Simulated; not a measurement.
# Be3N2 (P6_3/mmc):V_N (site 1), thermodynamic levels from a 120-atom cell, part 2 of 2

Wanted: the transition levels of a vacancy in Be3N2 (P6_3/mmc), from a cell of 120 host atoms with 1 N taken out.

Place-levels on PBEsol runs: charge-transition levels and formation energies with image-charge correction and potential alignment at the atomic sites.

So far. Step 3 (place-levels, PBEsol): Under PBEsol the gap is 3.25 eV, (+3/+2) 0.46, (+2/+1) 0.34, (+1/0) 3.34 (outside the gap) eV; the steps are inverted, so the lowest state changes at (+3/+1) 0.40 eV.

### Step 4. Effect of the sampling

The relaxations' own energies give the levels at their sampling, for comparison.

levels.relax_mesh.yaml reads:

```yaml
host:
  run: host.relax.run
  levels_from: { run: edges.relax.run }
states: [q0_M1.relax.run, qp1.relax.run, qp2_M1.relax.run, qp3.relax.run]
chemical_potentials:
  "N":
    energy: -378.471758
    dataset: "<sha256 of the dataset>"
```

Started as:

```
$ dft place-levels levels.relax_mesh.yaml -- --threads 4 --pin off --max-ram 7536MiB
```

Numbers of over 12 decimals in the logs are rounded to 6 here.

What it wrote:

```text
[...]
(+1/0) 3.267 eV above the valence edge, in the conduction band
[...]
formation energy of charge +3: +1.829 eV with the Fermi level at the valence edge
formation energy of charge +2: +2.330 eV with the Fermi level at the valence edge
formation energy of charge +1: +2.712 eV with the Fermi level at the valence edge
formation energy of charge 0: +5.979 eV with the Fermi level at the valence edge
  edges by pbesol of host.levels_from (edges.relax.run), its mesh sampled to repeats of 29.13 Å (the valence edge +0.273 eV and the conduction edge -1.053 eV from those of the host's own run), gap 3.247 eV; the host is sampled to repeats of 13.82 Å
[... the lines on each state left out ...]
```

The job ended after 0.23 s (4 threads of Arm Neoverse V1, shared host).

Levels between neighbouring charges, in eV above the valence top:

```csv
,gap (eV),(+3/+2),(+2/+1),(+1/0)
"one point at (¼, ¼, ¼)",3.25,0.50,0.38,3.27
a 2×2×2 shifted mesh,3.25,0.46,0.34,3.34
```

Going from one point at (¼, ¼, ¼) to a 2×2×2 shifted mesh moves the levels that carry no band-filling term by up to 0.08 eV and formation energies against the elements by up to 0.05 eV.

### Step 5. Levels against the band edges, r2SCAN

r2SCAN on the same structure is run to see how far the result rests on the functional, though not on the errors that semilocal functionals share; the sampling changes too, to one point at (¼, ¼, ¼), so differences hold both changes.

qp1.r2scan/input.yaml reads:

```yaml
crystal:
  checkpoint: "../qp1.relax.run"
  host: checkpoint
total_charge: 1
basis:
  ecutwfc: 500
  xc_grid: 2
hamiltonian:
  xc: r2scan
kpoints:
  mp_grid: { grid: [1, 1, 1], shift: [0.25, 0.25, 0.25] }
scf:
  occupations: { method: fermi_dirac, width: 0.01 }
  max_iter: 100
output:
  forces: true
  eigenvalues: true
  charged_corrections:
    epsilon: [4.54, 4.54, 5.47]
    static_epsilon: [11.71, 11.71, 32.82]
    defect_position: [0.5, 0.5, 0.5]
checkpoint:
  write: "../qp1.r2scan.run"
  compress: false
  write_wavefunctions: false
  write_every: 100000
```

The job ended after 35 s (4 threads; peak memory 2.1 GiB; 2.2 min of CPU time).

levels.r2scan.yaml reads:

```yaml
host:
  run: host.r2scan.run
  levels_from: { run: edges.r2scan.run }
states: [q0_M1.r2scan.run, qp1.r2scan.run, qp2_M1.r2scan.run, qp3.r2scan.run]
geometry_from:
  q0_M1.r2scan.run: q0_M1.relax.run
  qp1.r2scan.run: qp1.relax.run
  qp2_M1.r2scan.run: qp2_M1.relax.run
  qp3.r2scan.run: qp3.relax.run
  host.r2scan.run: host.relax.run
chemical_potentials:
  "N":
    energy: -384.812052
    dataset: "<sha256 of the dataset>"
```

Started as:

```
$ dft place-levels levels.r2scan.yaml -- --threads 4 --pin off --max-ram 7536MiB
```

What it wrote:

```text
(+3/+2) 0.684 eV above the valence edge, 3.342 eV under the conduction edge
(+2/+1) 0.742 eV above the valence edge, 3.284 eV under the conduction edge
(+1/0) 3.578 eV above the valence edge, 0.448 eV under the conduction edge
formation energy of charge +3: +1.319 eV with the Fermi level at the valence edge
formation energy of charge +2: +2.003 eV with the Fermi level at the valence edge
formation energy of charge +1: +2.745 eV with the Fermi level at the valence edge
formation energy of charge 0: +6.324 eV with the Fermi level at the valence edge
  edges by r2scan of host.levels_from (edges.r2scan.run), its mesh sampled to repeats of 29.13 Å (the valence edge +0.275 eV and the conduction edge -1.072 eV from those of the host's own run), gap 4.026 eV; the host is sampled to repeats of 13.82 Å
[... the lines on each state left out ...]
```

Run time: 0.37 s. Hardware: 4 threads.

Under r2SCAN the gap is 4.03 eV, (+3/+2) 0.68, (+2/+1) 0.74, (+1/0) 3.58 eV.

### Step 6. A changed set-up

The levels are placed again with one choice changed, to see how much they rest on it.

levels.try0.yaml is levels.point.yaml with these lines changed:

```diff
-epsilon: [4.54, 4.54, 5.47]
-static_epsilon: [11.71, 11.71, 32.82]
+epsilon: 6.43
+static_epsilon: 21.96
```

Started as:

```
$ dft place-levels levels.try0.yaml -- --threads 4 --pin off --max-ram 7536MiB
```

What it wrote:

```text
[...]
(+1/0) 3.354 eV above the valence edge, in the conduction band
[...]
formation energy of charge +3: +1.796 eV with the Fermi level at the valence edge
formation energy of charge +2: +2.281 eV with the Fermi level at the valence edge
formation energy of charge +1: +2.656 eV with the Fermi level at the valence edge
formation energy of charge 0: +6.010 eV with the Fermi level at the valence edge
vertical +1 to 0: no energy, since no alignment is typed
vertical +2 to 0: no energy, since no alignment is typed
vertical +3 to 0: no energy, since no alignment is typed
[...]
[... the lines on each state left out ...]
```

Wall time 0.67 s (4 threads of Arm Neoverse V1, shared host).

The change: single dielectric constants in place of the tensors, a third over their means.

Levels in eV above the valence top; the changed ones are not the defect's:

```csv
,gap (eV),(+3/+2),(+2/+1),(+1/0)
changed,3.25,0.48,0.37,3.35
as set up,3.25,0.46,0.34,3.34
```

The largest shift is 0.03 eV.

### Step 7. The ladder

Levels between neighbouring charges, in eV above each run's own valence top:

```csv
,gap (eV),(+3/+2),(+2/+1),(+1/0),CPU time a state at this stage (restarts are quicker than cold starts)
"PBEsol, 2×2×2 shifted mesh",3.25,0.46,0.34,3.34,13 min
"r2SCAN on PBEsol structures, (¼, ¼, ¼)",4.03,0.68,0.74,3.58,4.8 min
```

### Step 8. What came out

```yaml
gap_of_the_host: 3.25 eV (PBEsol)
level_plus_3_plus_2: 0.46 eV above the valence top, not a change between lowest states
level_plus_2_plus_1: 0.34 eV above the valence top, not a change between lowest states
level_plus_1_over_0: 3.34 eV above the valence top, past the conduction bottom
level_plus_3_plus_1: 0.40 eV above the valence top
lowest_of_the_charges_placed_just_above_the_valence_top_0p02_ev: +3
lowest_of_the_charges_placed_just_below_the_conduction_bottom_0p02_ev: +1
lowest_formation_energy_at_mid_gap_of_the_charges_run_be_rich: 1.48 eV
lowest_formation_energy_at_mid_gap_of_the_charges_run_n_rich: 4.29 eV
```

Of the charges placed (0, +1, +2 and +3), the lowest changes at 0.40 eV (+3/+1) above the valence top, in a gap of 3.25 eV. (+3/+1) passes over charge +2, which lies 0.06 eV above the two there; a lower structure or spin state of it, if missed, would change that. (+1/0) lies 0.10 eV from a band edge, less than the doubt on such levels. Charges above +3 and below 0 were not placed, so these runs say nothing of levels that involve them. States placed: +3 at 0 μB; +2 at 1 μB; +1 at 0 μB; 0 at 1 μB. Other spin states or structures, where not listed, weren't placed. Going from one point at (¼, ¼, ¼) to a 2×2×2 shifted mesh moves the levels that carry no band-filling term by up to 0.08 eV and formation energies against the elements by up to 0.05 eV. The program doubts the alignment of potentials for at least one state, a sign that the cell is small. What this leaves open: PBEsol makes the gap too small and tends to spread out bound carriers; where a gas molecule sets a chemical potential or the host's formation energy, its binding is uncorrected; force components of up to 0.11 eV/Å remain in a run at the final settings.

[Logs are printed without paths, hosts, clocks, repeated set-up lines and the standing remarks that a program may print on its own settings, such as how far it seeks lower states.]

[Hosts, paths, dates, database ids (printed as entryN), source tags and the programs' standing remarks are cut or masked in the printed files.]

[Where a table of states has a column of steps, it counts the stored structures, which are thinned; the runs took as many ionic steps or more.]

[A defect's name tells the site on which it was built; relaxed atoms can leave that site.]

[For some hosts the program warned that the k-mesh of the response run may be too coarse for force constants and the static dielectric constant; such warnings are not shown here.]
